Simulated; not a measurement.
# Collinear magnetic orders of CsEuCl3

Wanted: the moments of CsEuCl3 and the energy of each order that was tried.

Program: an electronic-structure code. Level of theory: PBEsol with U = 6 eV on Eu f; plane-wave spin-polarised DFT, collinear, default PAW files, self-consistent single point. Results are calculated unless marked as measured.

## Step 1: Set-up

The structure is cubic, space group Pm-3m (No. 221). Conventional cell: a = 5.633 Å, b = 5.633 Å, c = 5.633 Å, α = 90.00°, β = 90.00°, γ = 90.00°. Nearest to Cs lie 12 Cl at 3.98 Å. Nearest to Eu lie 6 Cl at 2.82 Å. Cl has 2 Eu at 2.82 Å and 4 Cs at 3.98 Å nearest. Farther neighbours and most contacts between anions are not listed.

## Step 2: Start 1: ferro +

A self-consistent run from these starting moments shows which magnetic state they lead to.

All moments start parallel, the simplest order.

The input, input.yaml:

```yaml
crystal:
  lattice:
    - [5.6331400167, 0.0, 0.0]
    - [0.0, 5.6331400167, 0.0]
    - [0.0, 0.0, 5.6331400167]
  atoms:
    - { symbol: Cs, position: [0.0, 0.0, 0.0] }
    - { symbol: Eu, position: [0.5, 0.5, 0.5], spin: 7.0 }
    - { symbol: Cl, position: [0.5, 0.5, 0.0] }
    - { symbol: Cl, position: [0.5, 0.0, 0.5] }
    - { symbol: Cl, position: [0.0, 0.5, 0.5] }
magnetization:
  spin_polarized: true
kpoints:
  mp_grid: { grid: [6, 6, 6] }
hamiltonian:
  xc: pbesol
  hubbard:
    sites: [{ species: Eu, l: f, u_eff: 6.0 }]
    projectors: ortho-atomic
scf:
  occupations: { method: fermi_dirac, width: 0.05 }
  lower_state_search: "off"
checkpoint:
  write: ground.run
  compress: false
  write_wavefunctions: false
  write_every: 100000
```

On the command line:

```sh
dft run input.yaml --threads 4 --pin off --max-ram 8192MiB --backend cpu --events-out ev --progress --plain --runs-dir out
```

Numbers of over 12 decimals in the logs are rounded to 6 here.

The program printed:

```text
Engine: dft, aarch64-unknown-linux-gnu
Pseudopotentials: kind: paw
Pseudopotential: Cs, paw, valence charge 9, recommended cutoff 420 eV (normal), Cs.paw
Pseudopotential: Eu, paw, valence charge 17, recommended cutoff 420 eV (normal), Eu.paw
Pseudopotential: Cl, paw, valence charge 7, recommended cutoff 420 eV (normal), Cl.paw
Functional definition: PBEsol
  exchange = pbesol_x
  correlation = pbesol_c
Crystal: 5 atoms, lattice volume = 178.752 Å³
Basis set: ecut = 420 eV, 3431 PW (Γ)
Bands: 33, of which v1, the nominal top of the filled ones, is band 24 counted from 1 (23 counted from 0)
Symmetry: 48 space group operations
Space group: Pm-3m (ITA 221), of the structure as read, at distance tolerance 5.6e-5 Å
Magnetic group: BNS 221.92 (UNI 1594), of the structure as read, at distance tolerance 5.6e-5 Å
k-points: 20 of 216
Non-local potential: Cs, projectors of the file, l = 0: 3, l = 1: 2, l = 2: 2, l = 3: 2
Non-local potential: Eu, projectors of the file, l = 0: 3, l = 1: 2, l = 2: 2, l = 3: 3
Non-local potential: Cl, projectors of the file, l = 0: 2, l = 1: 2, l = 2: 2
PAW form: soft (Blöchl's): semilocal exchange-correlation on the pseudo side does not see the compensation charge
PAW frozen core: Cs, regenerated for the run's functional, and the local potential with it (the file was generated under x = pbe(κ = 0.804, μ = 0.219515), c = pbe(β = 0.066725))
PAW frozen core: Eu, regenerated for the run's functional, and the local potential with it (the file was generated under x = pbe(κ = 0.804, μ = 0.219515), c = pbe(β = 0.066725))
PAW frozen core: Cl, regenerated for the run's functional, and the local potential with it (the file was generated under x = pbe(κ = 0.804, μ = 0.219515), c = pbe(β = 0.066725))
PAW one-centre angular grid: Cs, 194 points (default); XC on 64 Gauss nodes
PAW one-centre angular grid: Eu, 590 points (default); XC on 64 Gauss nodes
PAW one-centre angular grid: Cl, 110 points (default); XC on 64 Gauss nodes
Initial density: superposition of atomic densities (chi_scale 0.1, normalization cell, long waves kept (reshape's long-wave potential 0.01 eV rms))
Starting moments: Σ|m| = 7 μB on 1 of 5 sites
Initial wavefunctions: pseudopotential atomic-orbital guess
Functional: x = pbesol(κ = 0.804, μ = 0.123457), c = pbesol(β = 0.046)
SCF iter   1: F=—  HF=-17443.048193 eV  |F-HF|=—  |Δ(HF+E_count)|=         —  Δρ=1.59e-1 (↑1.59e-1 ↓1.15e-1)  dr2=5.57e0  dr2_m=3.04e1  M=7.000 μB ∫|m|=7.339 μB  β_m=1.00  ethr=3.10e-3  ⟨swp⟩=9.2  Hψ=6647  notcnv=0
preconditioner: auto → Resta (q_TF=auto, 2.184 Å⁻¹)  ε∞=3.5  [insulator: Δε(μ)=3.742 eV  Ē_g=11.146 eV  σ=0.050 eV  W_gap=1.00  n_scr=26 (ndim 8)  ℏωp=17.6 eV  f_vac=0.011  D(μ)=0.00/eV (n_scr^D=0)  ε∞_Penn≈3.5]
spin=Collinear: Resta preconditioning applied to the charge; magnetization (m = ρ↑ − ρ↓) channel mixes plain (no charge-response kernel on spin).
SCF iter   2: F=—  HF=-17435.228092 eV  |F-HF|=—  |Δ(HF+E_count)|=    7.82e0  Δρ=2.90e-2 (↑2.90e-2 ↓1.37e-2)  dr2=1.59e0  dr2_m=6.01e-1  M=7.000 μB ∫|m|=7.180 μB  β_m=1.00  ethr=3.10e-3  ⟨swp⟩=3.4  Hψ=3578  notcnv=0  defer=87
SCF iter   3: F=—  HF=-17438.082784 eV  |F-HF|=—  |Δ(HF+E_count)|=    2.85e0  Δρ=5.83e-3 (↑5.83e-3 ↓3.98e-3)  dr2=3.24e-1  dr2_m=7.02e-3  M=7.000 μB ∫|m|=7.120 μB  β_m=1.00  ethr=3.10e-3  ⟨swp⟩=3.6  Hψ=2949  notcnv=0  defer=88
SCF iter   4: F=—  HF=-17440.059119 eV  |F-HF|=—  |Δ(HF+E_count)|=    1.98e0  Δρ=3.63e-3 (↑3.63e-3 ↓2.37e-3)  dr2=5.57e-2  dr2_m=5.06e-3  M=7.000 μB ∫|m|=7.107 μB  β_m=0.30  ethr=6.89e-4  ⟨swp⟩=3.7  Hψ=3231  notcnv=0  defer=85
SCF iter   5: F=—  HF=-17442.265325 eV  |F-HF|=—  |Δ(HF+E_count)|=    2.21e0  Δρ=3.35e-3 (↑1.06e-3 ↓3.35e-3)  dr2=2.12e-2  dr2_m=3.63e-3  M=7.000 μB ∫|m|=7.103 μB  β_m=0.30  ethr=1.19e-4  ⟨swp⟩=3.4  Hψ=2956  notcnv=0  defer=85
Mixer restart at iter 5: flushing history
spin-set hold released at iteration 5 (site moments contracting): the magnetisation degrees of freedom join the quasi-Newton model from the next iteration; the mixer history was flushed
SCF iter   6: F=—  HF=-17442.940506 eV  |F-HF|=—  |Δ(HF+E_count)|=   6.75e-1  Δρ=3.15e-3 (↑1.51e-3 ↓3.15e-3)  dr2=6.25e-3  dr2_m=8.10e-3  M=7.000 μB ∫|m|=7.099 μB  β_m=0.59  ethr=4.50e-5  ⟨swp⟩=2.5  Hψ=2733  notcnv=0  defer=85
SCF iter   7: F=—  HF=-17443.592158 eV  |F-HF|=—  |Δ(HF+E_count)|=   6.52e-1  Δρ=1.25e-3 (↑4.26e-4 ↓1.25e-3)  dr2=1.54e-3  dr2_m=9.88e-4  M=7.000 μB ∫|m|=7.094 μB  β_m=0.58  ethr=1.33e-5  ⟨swp⟩=3.1  Hψ=3096  notcnv=0  defer=85
SCF iter   8: F=—  HF=-17443.596935 eV  |F-HF|=—  |Δ(HF+E_count)|=   4.78e-3  Δρ=8.84e-4 (↑8.84e-4 ↓5.15e-4)  dr2=3.07e-4  dr2_m=7.86e-4  M=7.000 μB ∫|m|=7.093 μB  β_m=0.73  ethr=3.27e-6  ⟨swp⟩=2.0  Hψ=2322  notcnv=0  defer=85
SCF iter   9: F=—  HF=-17443.597274 eV  |F-HF|=—  |Δ(HF+E_count)|=   3.39e-4  Δρ=1.61e-4 (↑5.56e-5 ↓1.61e-4)  dr2=3.12e-5  dr2_m=1.61e-5  M=7.000 μB ∫|m|=7.094 μB  β_m=0.76  ethr=6.53e-7  ⟨swp⟩=2.0  Hψ=1918  notcnv=0  defer=85
SCF iter  10: F=—  HF=-17443.597297 eV  |F-HF|=—  |Δ(HF+E_count)|=   2.22e-5  Δρ=3.10e-5 (↑1.45e-5 ↓3.10e-5)  dr2=3.13e-6  dr2_m=3.99e-7  M=7.000 μB ∫|m|=7.094 μB  β_m=0.88  ethr=6.65e-8  ⟨swp⟩=2.0  Hψ=2049  notcnv=0  defer=85
iter 11 met the thresholds in force, and the SCF goes on: an eigenvalue changes by 0.65 meV, over its tolerance of 0.50 meV (output.eigenvalues, Limitations)
SCF iter  11: F=-17443.597301 eV  HF=-17443.597301 eV  |F-HF|=1.63e-7  |Δ(HF+E_count)|=   4.21e-6  Δρ=3.35e-6 (↑3.35e-6 ↓2.88e-6)  dr2=8.60e-8  dr2_m=8.21e-10  M=7.000 μB ∫|m|=7.094 μB  β_m=0.94  ethr=2.13e-10  ⟨swp⟩=15.4  Hψ=8551  notcnv=0
iter 12 met the thresholds in force, and the SCF goes on: an eigenvalue changes by 0.10 meV, over its tolerance of 0.06 meV (output.eigenvalues, Limitations)
SCF iter  12: F=-17443.597301 eV  HF=-17443.597301 eV  |F-HF|=1.83e-8  |Δ(HF+E_count)|=   1.75e-7  Δρ=1.31e-6 (↑1.31e-6 ↓9.35e-7)  dr2=9.97e-9  dr2_m=6.34e-10  M=7.000 μB ∫|m|=7.095 μB  β_m=1.00  ethr=1.83e-10  ⟨swp⟩=1.0  Hψ=3501  notcnv=0
Mixer restart at iter 12: flushing history
SCF iter  13: F=-17443.597301 eV  HF=-17443.597301 eV  |F-HF|=2.61e-9  |Δ(HF+E_count)|=   2.36e-8  Δρ=8.37e-7 (↑8.37e-7 ↓4.72e-7)  dr2=2.61e-9  dr2_m=1.30e-10  M=7.000 μB ∫|m|=7.095 μB  ethr=2.12e-11  ⟨swp⟩=1.0  Hψ=3583  notcnv=0
SCF 1 converged in 13 iterations: F = -17443.597301 eV  dr2 = 2.61e-9
  greatest PAW one-centre occupation: 1.000 electrons in one spin orbital (limit 2), on the Eu atom at site 1 (counted from 0), in its partial waves of l = 0
SCF converged after 13 iterations
an eigenvalue changed by more than its tolerance at an iteration that met the thresholds in force, so the SCF went on 2 times, its first undamped step at iteration 12: the last check found none over its tolerance
Magnetization: 7.0000 μB (27.0000 up, 20.0000 down)
Absolute magnetization: 7.0945 μB (∫|ρ↑−ρ↓|, with the PAW one-centre terms)
Spin contamination: 0.0064 ħ² per cell (⟨S²⟩ above its minimum at these occupations)
Per-site moments (μB) at R_I (Å): [(0.000875592, 1.643083), (6.850633, 1.161835), (-0.013391, 1.161835), (-0.013391, 1.161835), (-0.013391, 1.161835)]
Free energy (F): -17443.597301 eV
Harris-Foulkes:  -17443.597301 eV  (|F-HF|=2.61e-9)
Internal energy: -17443.597301 eV  (E = F + TS)
E sigma→0 (E₀):  -17443.597301 eV
Fermi energy:    5.516038 eV
--- Per-component energies (eV) ---
  E_band       = -218.367420
  E_kinetic    = 974.385669
  E_local      = -3919.346344  (includes V_loc(G=0)·N_el)
  E_nonlocal   = 604.669025
  E_hartree    = 1539.685936
  E_xc         = -665.625243
  E_vxc        = -691.375947  (∫ρ·V_xc dr)
  E_hubbard    = 0.131367  (on-site DFT+U / exact-exchange correction)
  E_vhub       = -20.702431  (the Hubbard potential's part of the band-sum identity)
  E_paw        = -13202.102008  (= ΣΔE_a)
  E_vpaw       = -245.372072  (= ΣTr[D̂ρ^β])
  E_aug_tail   = 0.000277  (compensation charges beyond the density's cutoff)
  E_ewald      = -2776.362267
  E_core_change = 0.966287  (= ΣΔE_core)
  E_smearing   = -0.000000  (= −TS)
  E_closure    = 0.000000  (closes the sum)
  Σ components = -17443.597301   (vs F -17443.597301, Δ=0.00e0)
Occupation matrices written to <dir>
```

Run time: 8.8 s. Hardware: 4 threads of Arm Neoverse V1, shared host; peak memory 0.66 GiB.

Site moment by atom:

```
atom  site moment (μB)
 Cs1              0.00
 Eu2              6.85
 Cl3             -0.01
 Cl4             -0.01
 Cl5             -0.01
```

The run ends ferromagnetic, with moments up to 6.85 μB.

## Step 3: Run 2 (antiferro q=(1/2,1/2,1/2) +−)

Wavevectors q are in fractions of the reciprocal vectors of the first cell as typed.

Opposed moments come next; the k mesh has the same density, so that energies compare.

This order needs a doubled cell of 10 atoms.

input.yaml, the sections that differ from step 2:

```yaml
crystal:
  lattice:
    - [11.2662800334, 0.0, 0.0]
    - [5.6331400167, 5.6331400167, 0.0]
    - [5.6331400167, 0.0, 5.6331400167]
  atoms:
    - { symbol: Cs, position: [0.0, 0.0, 0.0] }
    - { symbol: Cs, position: [0.5, 0.0, 0.0] }
    - { symbol: Eu, position: [0.75, 0.5, 0.5], spin: 7.0 }
    - { symbol: Eu, position: [0.25, 0.5, 0.5], spin: -7.0 }
    - { symbol: Cl, position: [0.0, 0.5, 0.0] }
    - { symbol: Cl, position: [0.5, 0.5, 0.0] }
    - { symbol: Cl, position: [0.0, 0.0, 0.5] }
    - { symbol: Cl, position: [0.5, 0.0, 0.5] }
    - { symbol: Cl, position: [0.5, 0.5, 0.5] }
    - { symbol: Cl, position: [0.0, 0.5, 0.5] }
kpoints:
  mp_grid: { grid: [3, 6, 6] }
# magnetization, hamiltonian, scf, checkpoint: as in step 2
```

The program printed:

```text
[...]
Crystal: 10 atoms, lattice volume = 357.505 Å³
Basis set: ecut = 420 eV, 6879 PW (Γ)
Bands: 65, of which v1, the nominal top of the filled ones, is band 47 counted from 1 (46 counted from 0)
[... 1 set-up line as in the run before ...]
[...]
k-points: 10 of 108
[...]
Starting moments: Σ|m| = 14 μB on 2 of 10 sites
Starting magnetic order: antiferromagnet; a translation exchanges its spin sublattices: spin-degenerate at every k-point
[...]
SCF iter   1: F=—  HF=-34886.150604 eV  |F-HF|=—  |Δ(HF+E_count)|=         —  Δρ=1.39e-1 (↑1.39e-1 ↓1.39e-1)  dr2=1.12e1  dr2_m=6.08e1  M=0.000 μB ∫|m|=14.662 μB  β_m=1.00  ethr=3.10e-3  ⟨swp⟩=11.7  Hψ=3962  notcnv=0
[...]
SCF iter  13: F=-34887.194449 eV  HF=-34887.194449 eV  |F-HF|=1.50e-9  |Δ(HF+E_count)|=   4.83e-8  Δρ=1.88e-7 (↑1.88e-7 ↓1.88e-7)  dr2=5.92e-10  dr2_m=2.66e-11  M=0.000 μB ∫|m|=14.181 μB  ethr=2.01e-11  ⟨swp⟩=1.0  Hψ=1657  notcnv=0
SCF 1 converged in 13 iterations: F = -34887.194449 eV  dr2 = 5.92e-10
[...]
SCF converged after 13 iterations
[...]
Magnetization: 0.0000 μB (47.0000 up, 47.0000 down)
Absolute magnetization: 14.1814 μB (∫|ρ↑−ρ↓|, with the PAW one-centre terms)
[...]
Per-site moments (μB) at R_I (Å): [(-8.999527254249918e-16, 1.643083), (8.99952725424994e-16, 1.643083), (6.853166, 1.161835), (-6.853166, 1.161835), (1.8956339530240425e-17, 1.161835), (-1.8956339530240493e-17, 1.161835), (1.410957945673291e-16, 1.161835), (-1.410957945673301e-16, 1.161835), (6.230501429083431e-16, 1.161835), (-1.427147126095694e-16, 1.161835)]
Free energy (F): -34887.194449 eV
[...]
Internal energy: -34887.194449 eV  (E = F + TS)
E sigma→0 (E₀):  -34887.194449 eV
Fermi energy:    5.495529 eV
[...]
Occupation matrices written to <dir>
```

The job ended after 9.5 s (4 threads; peak memory 1.3 GiB).

Site moment by atom:

```
atom  site moment (μB)
 Cs1              0.00
 Cs2              0.00
 Eu3              6.85
 Eu4             -6.85
 Cl5              0.00
 Cl6              0.00
 Cl7              0.00
 Cl8              0.00
 Cl9              0.00
Cl10              0.00
```

The run ends antiferromagnetic, with moments up to 6.85 μB.

## Step 4: Order 3, typed as antiferro q=(0,0,1/2) +−

The density is converged from the given moments; the state reached depends on that start.

The cell is doubled to 10 atoms to hold this order.

This run holds the same structure in another cell (a 11.266 → 5.633 Å, b 7.966 → 5.633 Å, c 7.966 → 11.266 Å, α 60.0 → 90.0°, β 45.0 → 90.0°, γ 45.0 → 90.0°).

input.yaml, the sections that differ from step 3:

```yaml
crystal:
  lattice:
    - [5.6331400167, 0.0, 0.0]
    - [0.0, 5.6331400167, 0.0]
    - [0.0, 0.0, 11.2662800334]
  atoms:
    - { symbol: Cs, position: [0.0, 0.0, 0.0] }
    - { symbol: Cs, position: [0.0, 0.0, 0.5] }
    - { symbol: Eu, position: [0.5, 0.5, 0.25], spin: 7.0 }
    - { symbol: Eu, position: [0.5, 0.5, 0.75], spin: -7.0 }
    - { symbol: Cl, position: [0.5, 0.5, 0.0] }
    - { symbol: Cl, position: [0.5, 0.5, 0.5] }
    - { symbol: Cl, position: [0.5, 0.0, 0.25] }
    - { symbol: Cl, position: [0.5, 0.0, 0.75] }
    - { symbol: Cl, position: [0.0, 0.5, 0.25] }
    - { symbol: Cl, position: [0.0, 0.5, 0.75] }
kpoints:
  mp_grid: { grid: [6, 6, 3] }
# magnetization, hamiltonian, scf, checkpoint: as in step 3
```

The program printed:

```text
[...]
Crystal: 10 atoms, lattice volume = 357.505 Å³
Basis set: ecut = 420 eV, 6945 PW (Γ)
Bands: 65, of which v1, the nominal top of the filled ones, is band 47 counted from 1 (46 counted from 0)
Symmetry: 16 space group operations
[...]
k-points: 20 of 108
[...]
Starting moments: Σ|m| = 14 μB on 2 of 10 sites
[...]
Free energy (F): -34887.194484 eV
[...]
Internal energy: -34887.194484 eV  (E = F + TS)
E sigma→0 (E₀):  -34887.194484 eV
Fermi energy:    5.514366 eV
[...]
Occupation matrices written to <dir>
[key lines of the parts left out:]
SCF converged after 14 iterations
Magnetization: 0.0000 μB (47.0000 up, 47.0000 down)
```

Run time: 16 s. Hardware: 4 threads; peak memory 1.5 GiB.

Site moment by atom:

```
atom  site moment (μB)
 Cs1              0.00
 Cs2              0.00
 Eu3              6.85
 Eu4             -6.85
 Cl5              0.00
 Cl6              0.00
 Cl7             -0.01
 Cl8              0.01
 Cl9             -0.01
Cl10              0.01
```

The run ends antiferromagnetic, with moments up to 6.85 μB.

## Step 5: Order 4, typed as antiferro q=(0,1/2,1/2) +−

This order needs a doubled cell of 10 atoms.

This run holds the same structure in another cell (b 5.633 → 11.266 Å, c 11.266 → 7.966 Å, α 90.0 → 45.0°).

input.yaml, the sections that differ from step 4:

```yaml
crystal:
  lattice:
    - [5.6331400167, 0.0, 0.0]
    - [0.0, 11.2662800334, 0.0]
    - [0.0, 5.6331400167, 5.6331400167]
  atoms:
    - { symbol: Cs, position: [0.0, 0.0, 0.0] }
    - { symbol: Cs, position: [0.0, 0.5, 0.0] }
    - { symbol: Eu, position: [0.5, 0.0, 0.5], spin: 7.0 }
    - { symbol: Eu, position: [0.5, 0.5, 0.5], spin: -7.0 }
    - { symbol: Cl, position: [0.5, 0.25, 0.0] }
    - { symbol: Cl, position: [0.5, 0.75, 0.0] }
    - { symbol: Cl, position: [0.5, 0.75, 0.5] }
    - { symbol: Cl, position: [0.5, 0.25, 0.5] }
    - { symbol: Cl, position: [0.0, 0.0, 0.5] }
    - { symbol: Cl, position: [0.0, 0.5, 0.5] }
kpoints:
  mp_grid: { grid: [6, 3, 6] }
# magnetization, hamiltonian, scf, checkpoint: as in step 4
```

The program printed:

```text
[...]
Crystal: 10 atoms, lattice volume = 357.505 Å³
Basis set: ecut = 420 eV, 6963 PW (Γ)
Bands: 65, of which v1, the nominal top of the filled ones, is band 47 counted from 1 (46 counted from 0)
[... 1 set-up line as in the run before ...]
[...]
k-points: 24 of 108
[...]
Starting moments: Σ|m| = 14 μB on 2 of 10 sites
[...]
Free energy (F): -34887.194456 eV
[...]
Internal energy: -34887.194456 eV  (E = F + TS)
E sigma→0 (E₀):  -34887.194456 eV
Fermi energy:    5.505371 eV
[...]
Occupation matrices written to <dir>
[key lines of the parts left out:]
SCF converged after 14 iterations
Magnetization: 0.0000 μB (47.0000 up, 47.0000 down)
```

Elapsed: 29 s, on 4 threads; peak memory 1.7 GiB.

The run ends antiferromagnetic, with moments up to 6.85 μB.

## Step 6: Ranking

Lowest of the starts tried; no proof of the ground state. Ranking, by row:

```
                 typed order        final state  order kept  energy over the lowest (meV an atom)  energy (meV a magnetic atom)  largest moment (μB)  net moment (μB a cell)  atoms
                     ferro +      ferromagnetic         yes                                     0                             0                6.851                       7      5
    antiferro q=(0,0,1/2) +-  antiferromagnetic         yes                                 0.012                         0.059                6.851                       0     10
  antiferro q=(0,1/2,1/2) +-  antiferromagnetic         yes                                 0.015                         0.073                6.852                       0     10
antiferro q=(1/2,1/2,1/2) +-  antiferromagnetic         yes                                 0.015                         0.076                6.853                       0     10
```

## Step 7: Outcome

| Property | Result |
| --- | --- |
| lowest state found | ferromagnetic (typed ferro +) |
| largest site moment in that state | 6.85 μB |
| net moment a cell in that state | 7 μB |
| next state | antiferromagnetic, 0.0588 meV a magnetic atom higher |

In words: Of the runs that finished, the ferromagnetic state from the start «ferro +» lies lowest, with moments up to 6.85 μB, 0.059 meV a magnetic atom below the next, an antiferromagnetic state. The two lowest states lie so close that the mesh, the functional or spin–orbit coupling could swap them. The moments on Eu change by no more than 1 % between the orders, so they keep their size.

Caveats: Only 4 distinct end states were reached, which is no proof of the ground state: further patterns and wavevectors are not in the ranking. The cell is a computed entry of a database, at its computed volume; whether it is the phase that this substance takes at low temperature was not checked, so the results belong to this structure alone. The program's own search for lower states was off in the run that this rests on. The 4f shell is half filled, so it carries no orbital moment to first order.

[Logs and program files are shortened in this print: banners, set-up blocks, solver, clock and traceback lines can be left out without a mark of their own.]

[Logs are printed without paths, hosts, clocks, repeated set-up lines and the standing remarks that a program may print on its own settings, such as how far it seeks lower states.]

[Hosts, paths, dates, database ids (printed as entryN), source tags and the programs' standing remarks are cut or masked in the printed files.]

[Where a cell is said to come from a database of computed structures, the database is the Materials Project.]
